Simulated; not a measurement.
# LiTaO3 (R3c): V_Ta, q = −3, part 2 of 2

Aim: the structure, spin and electronic states of V_Ta in LiTaO3 (R3c) with charge −3. The model is a cell of 80 host atoms with 1 Ta taken out.

Plane-wave PAW DFT, PBEsol; relaxation and single points of a defect supercell at fixed charge in a uniform background.

So far: Set-up; Relaxation, PBEsol.

**2. Relaxation, PBEsol (continued)**

Level of this step: plane-wave PAW DFT, PBEsol; relaxation of all atoms of a defect supercell at fixed charge in a uniform background.

Step by step:

```
step  energy less that of the first step (eV)  largest force component (eV/Å)
   1                                   0.0000                          4.2534
   2                                  -3.1690                          0.7647
   3                                  -3.6407                          0.5261
   4                                  -3.9677                          0.4002
   5                                  -4.0641                          0.3209
   6                                  -4.0942                          0.2206
   7                                  -4.1108                          0.2645
   8                                  -4.1269                          0.2561
   9                                  -4.1174                          0.4089
  10                                  -4.1525                          0.2745
  11                                  -4.1111                          0.9525
  12                                  -4.1699                          0.1489
  13                                  -4.1740                          0.1851
  14                                  -4.1783                          0.0532
  15                                  -4.1792                          0.0352
  16                                  -4.1797                          0.0189
```

Relaxation steps 9, 11 were tried and not accepted.

The atoms that moved most (Å, from the sites as typed, ahead of the random displacement, the mean shift of all atoms taken out):

```
atom      dx      dy      dz  length
 Li2  -0.003  -0.025   0.698   0.698
Li60  -0.167  -0.440   0.120   0.486
 O55   0.421   0.009  -0.055   0.425
 O36  -0.239  -0.340  -0.055   0.419
Li50  -0.183   0.178   0.038   0.258
Li30   0.234   0.050   0.019   0.240
 O14   0.095  -0.118  -0.103   0.183
 O67  -0.085   0.144   0.071   0.182
```

The largest force component ends at 0.0189 eV/Å, within the tolerance of 0.02 eV/Å. The energy fell by 4.18 eV, counted from the randomly displaced start.

The atoms nearest to the centre after the run:

```
atom  distance (Å)
 O67         2.092
 O48         2.228
 O29         2.235
 O14         2.244
 O36         2.261
 O55         2.264
 Li2         2.291
Li60         2.595
```

**3. Levels and charges at this geometry**

Defect states can disperse in a cell of this size, so the energy is taken again at a 2×2×2 shifted mesh, on the relaxed structure. This run also reports how far each state near the gap is spread, and the spin density at the nuclei.

The sampling is now a 2×2×2 shifted mesh.

The input, qm3_M2.point/input.yaml:

```yaml
crystal:
  checkpoint: "../qm3_M2.relax.run"
  host: checkpoint
total_charge: -3
basis:
  ecutwfc: 420
  xc_grid: 2
hamiltonian:
  xc: pbesol
kpoints:
  mp_grid: { grid: [2, 2, 2], shift: [0.5, 0.5, 0.5] }
magnetization:
  spin_polarized: true
  initial_magnetization: 2
  spin_locking: { lock_magnetization: hard }
scf:
  occupations: { method: fermi_dirac, width: 0.01 }
  max_iter: 80
output:
  forces: true
  eigenvalues: true
  charged_corrections:
    epsilon: [5.06, 5.06, 5.17]
    static_epsilon: [42.66, 42.66, 37.55]
    defect_position: [0.499596, 0.499596, 0.499596]
  eigenstates: { localisation: true }
  populations: true
  efg: {}
checkpoint:
  read: "../qm3_M2.relax.run"
  write: "../qm3_M2.point.run"
  compress: false
  write_wavefunctions: false
  write_every: 100000
```

Launch:

```bash
> dft run input.yaml --threads 4 --pin off --max-ram 14131MiB --backend cpu --events-out ev --progress --plain --runs-dir out
```

Numbers of over 12 decimals in the logs are rounded to 6 here.

What it wrote:

```text
[...]
crystal.checkpoint: the structure is that of <dir>, a `relax` run, at its step 16: its result, under pbesol at a charge of -3 e; 79 atoms read, 0 with a starting moment; crystal.structure_sha256 for this input is
Ta: output.efg is read without spin–orbit coupling, which moves field gradients at and beside such atoms by some per cent and up to a factor of two; PAW files take it under magnetization.noncollinear and magnetization.spin_orbit
[...]
Crystal: 79 atoms, lattice volume = 840.170 Å³
Basis set: ecut = 420 eV, 16399 PW (Γ), exchange–correlation on 150×150×150 points (8 copies of the dense FFT grid, shifted against one another)
Bands: 347, of which v1, the nominal top of the filled ones, is band 267 counted from 1 (266 counted from 0)
Symmetry: 1 space group operations
[...]
k-points: 4 of 8 (time reversal used)
[...]
Stability of the state it starts from, as read at its close in the collinear treatment: not read negative (Ritz values of 1 − χ₀K, real part plus size of imaginary part, from 0.97 to 1.0, by its mixing steps under no symmetry); [...]
Starting moments: Σ|m| = 2 μB on 79 of 79 sites; this step starts from the density that it was given
[...]
iter 1 solved again at ethr=7.87e-7 eV; its pass at ethr=3.10e-3 eV (dr2=4.20e-3 eV) is discarded
[...]
SCF iter   8: F=-177323.219033 eV  HF=-177323.219033 eV  |F-HF|=2.19e-8  |Δ(HF+E_count)|=   1.27e-7  Δρ=1.62e-6 (↑1.41e-6 ↓1.62e-6)  dr2=6.77e-8  dr2_m=2.86e-9  M=2.000 μB ∫|m|=2.232 μB  ethr=1.87e-11  ⟨swp⟩=7.4  Hψ=8127  notcnv=0
SCF 1 converged in 8 iterations: F = -177323.219033 eV  dr2 = 6.77e-8
[...]
SCF converged after 8 iterations
[...]
Magnetization: 2.0000 μB (268.0000 up, 266.0000 down)
Absolute magnetization: 2.2336 μB (∫|ρ↑−ρ↓|, with the PAW one-centre terms)
[...]
Per-site moments (μB) at R_I (Å): [(-1.2519419025810337e-5, 0.812819), (9.105303477792751e-6, 0.782803), (-0.000111361, 0.787395), [... 76 left out ...]
Free energy (F): -177323.219033 eV
[...]
Internal energy: -177323.219033 eV  (E = F + TS)
E sigma→0 (E₀):  -177323.219033 eV
Fermi energy:    7.672120 (↑ 9.176293, ↓ 7.671743) eV
[...]
--- Forces (eV/Å), atoms counted from 1 ---
  atom   1  Li     0.00101339     0.00119300     0.00189058
  atom   2  Li     0.00023624    -0.00015849     0.00021359
  [... 11 atoms left out ...]
  atom  14  O      0.00540233     0.01048870     0.01285174
  [... 14 atoms left out ...]
  atom  29  O      0.00478684    -0.01406461     0.01277813
  atom  30  Li     0.00022312     0.00415939     0.00063306
  [... 5 atoms left out ...]
  atom  36  O     -0.00439364    -0.03871876    -0.00549012
  [... 11 atoms left out ...]
  atom  48  O     -0.00406709     0.00383286     0.00444458
  [... 1 atom left out ...]
  atom  50  Li    -0.00337569    -0.00421852    -0.00029496
  [... 4 atoms left out ...]
  atom  55  O      0.02188504    -0.00223573    -0.00488557
  [... 4 atoms left out ...]
  atom  60  Li    -0.00061724    -0.00424113     0.01225957
  [... 6 atoms left out ...]
  atom  67  O     -0.01121732     0.04204013     0.05590785
  [... 12 atoms left out ...]
  max |Σ_I F_I| component: 6.07e-5 eV/Å
--- PAW observables at the nuclei: V_zz in 10²¹ V/m², potentials from the cell's mean, atoms counted from 1 ---
  [... 2 lines on atoms farther from the defect left out ...]
  atom   2  Li V_zz =    +0.051567   η = 0.2274   by run symmetry: allowed
            electrostatic potential = -173.707246 V   contact ρ = 93.023509 e/Å³   contact ρ_s (e/Å³): all electrons -0.000016, valence -0.000012
  [... 22 lines on atoms farther from the defect left out ...]
  atom  14  O  V_zz =    -3.209170   η = 0.1123   by run symmetry: allowed
[...]
atom  29  O  V_zz =    -3.383850   η = 0.2254   by run symmetry: allowed
[...]
atom  30  Li V_zz =    +0.128213   η = 0.6648   by run symmetry: allowed
[...]
atom  36  O  V_zz =   +17.152951   η = 0.1413   by run symmetry: allowed
[...]
atom  48  O  V_zz =    -3.379351   η = 0.0960   by run symmetry: allowed
[...]
atom  50  Li V_zz =    +0.131592   η = 0.7417   by run symmetry: allowed
[...]
atom  55  O  V_zz =   +17.973130   η = 0.1314   by run symmetry: allowed
[...]
atom  60  Li V_zz =    +0.187513   η = 0.5499   by run symmetry: allowed
[...]
atom  67  O  V_zz =    -3.484707   η = 0.0053   by run symmetry: allowed
[...]
F Makov-Payne    = n/a  (the rows are of the electrons' constant alone; dft place-levels tells what screens the charge)
[...]
--- Band table (eV; the first three rows and the last of 8) ---
[...]
[... further k-points left out ...]
--- Löwdin populations: 79 sites ---
  site symbol       q [e]    m [muB]
     0     Li      2.2910    -0.0001
     1     Li      2.2774    -0.0002
  [... 11 atoms left out ...]
    13      O      6.7427     0.0095
  [... 14 atoms left out ...]
    28      O      6.7303     0.0041
    29     Li      2.2840    -0.0019
  [... 5 atoms left out ...]
    35      O      6.5964     0.6776
  [... 11 atoms left out ...]
    47      O      6.7318     0.0056
  [... 1 atom left out ...]
    49     Li      2.2843    -0.0020
  [... 4 atoms left out ...]
    54      O      6.5947     0.6995
  [... 4 atoms left out ...]
    59     Li      2.2776    -0.0002
  [... 6 atoms left out ...]
    66      O      6.7623     0.0339
  [... 12 atoms left out ...]
  spilling = 0.005529 (of n_electrons = 534.000000)
```

It took 3.1 min on 4 threads of Arm Neoverse V2, shared host; peak memory 5.7 GiB; 11 min of CPU time.

Under PBEsol at a 2×2×2 shifted mesh the largest force component on this structure is 0.16 eV/Å, so it isn't at rest in these settings.

States next to the filling edge at the first k-point, on the run's own zero (eigenstates.tsv). The participation number counts the atoms that a state is spread over, of 79; bands count from 0.

```
spin  band  energy (eV)  occupation  participation  largest share on  share
down   260        7.133        1.00           25.2               O48   0.09
down   261        7.192        1.00           20.7               O64   0.12
down   262        7.218        1.00           17.6               O14   0.14
down   263        7.263        1.00           20.4               O14   0.11
down   264        7.321        1.00            9.5               O67   0.26
down   265        7.378        1.00            5.3               O67   0.41
down   266        7.965        0.00            5.3               O36   0.34
down   267        8.097        0.00            4.7               O55   0.36
down   268       10.966        0.00           22.3               Ta3   0.09
down   269       11.013        0.00           22.6               Ta3   0.10
down   270       11.142        0.00           19.0               Ta3   0.12
  up   262        7.092        1.00           22.1               O29   0.12
  up   263        7.161        1.00           22.6               O64   0.10
  up   264        7.197        1.00           17.6               O14   0.14
  up   265        7.226        1.00           16.7               O14   0.14
  up   266        7.307        1.00            7.8               O67   0.30
  up   267        7.363        1.00            5.6               O67   0.40
  up   268       10.963        0.00           22.1               Ta3   0.09
  up   269       11.008        0.00           22.0               Ta3   0.10
  up   270       11.137        0.00           18.8               Ta3   0.12
  up   271       11.398        0.00           23.6              Ta62   0.10
  up   272       11.454        0.00           32.2              Ta52   0.07
```

Under PBEsol at the first k-point of a 2×2×2 shifted mesh, the highest filled state is spin down, spread over 5 of 79 atoms, and the lowest empty one, 0.59 eV above it, is spin down, spread over 5 of 79 atoms.

Löwdin populations of the atoms near the centre, and their excess over far atoms of the same element, which can also hold differences between inequivalent host sites (the log counts sites from 0):

```
atom  distance from the centre (Å)  electrons  excess
 O67                          2.09      6.762   0.001
 O48                          2.23      6.732  -0.029
 O29                          2.24      6.730  -0.031
 O14                          2.24      6.743  -0.018
 O36                          2.26      6.596  -0.165
 O55                          2.26      6.595  -0.166
 Li2                          2.29      2.277  -0.014
Li60                          2.60      2.278  -0.014
```

The largest moments in the atoms' spheres: O55 0.57, O36 0.56, O37 0.22, O56 0.21, O67 0.03, O58 0.03 μB.

Isotropic hyperfine couplings from the contact spin densities (Fermi contact term with core polarisation, no dipolar part), the largest:

```
atom  isotope  distance from the centre (Å)  contact spin density (e/Å³)  A (MHz)
Ta53    181Ta                          3.75                       -0.858    -34.4
Ta33    181Ta                          3.77                       -0.852    -34.2
Ta52    181Ta                          5.12                       -0.299    -12.0
 O56      17O                          4.40                        0.260    -11.7
 O37      17O                          4.42                        0.256    -11.5
Ta62    181Ta                          5.14                       -0.281    -11.3
 O55      17O                          2.26                        0.184     -8.3
 O36      17O                          2.26                        0.179     -8.0
Li71      7Li                          6.14                       0.0249      3.2
Ta13    181Ta                          3.76                       0.0578      2.3
```

**4. What came out**

```
charge                                                                 : −3
total moment                                                           : 2.00 μB, locked in the input
energy gained in the first finished relaxation of this state as set up : 4.18 eV, from the randomly displaced start
largest displacement from the ideal sites                              : 0.70 Å
atoms nearest to the centre                                            : O 2.09, O 2.23, O 2.24, O 2.24, O 2.26, O 2.26, Li 2.29 Å
highest filled state at the first k-point                              : spin down, spread over 5 of 79 atoms
lowest empty state at the first k-point                                : 0.59 eV above it, spin down, spread over 5 of 79 atoms
largest moment in an atom's sphere                                     : 0.57 μB on O55; 1 other comes within a tenth of that
```

In words: At charge −3 the cell relaxes by 4.18 eV from its start (a figure that depends in part on that start) in its first finished relaxation; after the last one (PBEsol) atoms stand up to 0.70 Å from the ideal sites; at the first k-point the highest filled state is spread over 5 of 79 atoms and the lowest empty one lies 0.59 eV above it. The energy fell by 4.180 eV from the randomly displaced start; against the sites as typed, Li2 ends farthest off, by 0.70 Å, once the mean shift is taken out. What this leaves open: PBEsol makes the gap too small and tends to spread out bound carriers; spin–orbit coupling, which can matter with heavy atoms, is left out; force components of up to 0.16 eV/Å remain in a run at the final settings.

[Logs are printed without paths, hosts, clocks, repeated set-up lines and the standing remarks that a program may print on its own settings, such as how far it seeks lower states.]

[Hosts, paths, dates, database ids (printed as entryN), source tags and the programs' standing remarks are cut or masked in the printed files.]

[A defect's name tells the site on which it was built; relaxed atoms can leave that site.]

[For some hosts the program warned that the k-mesh of the response run may be too coarse for force constants and the static dielectric constant; such warnings are not shown here.]
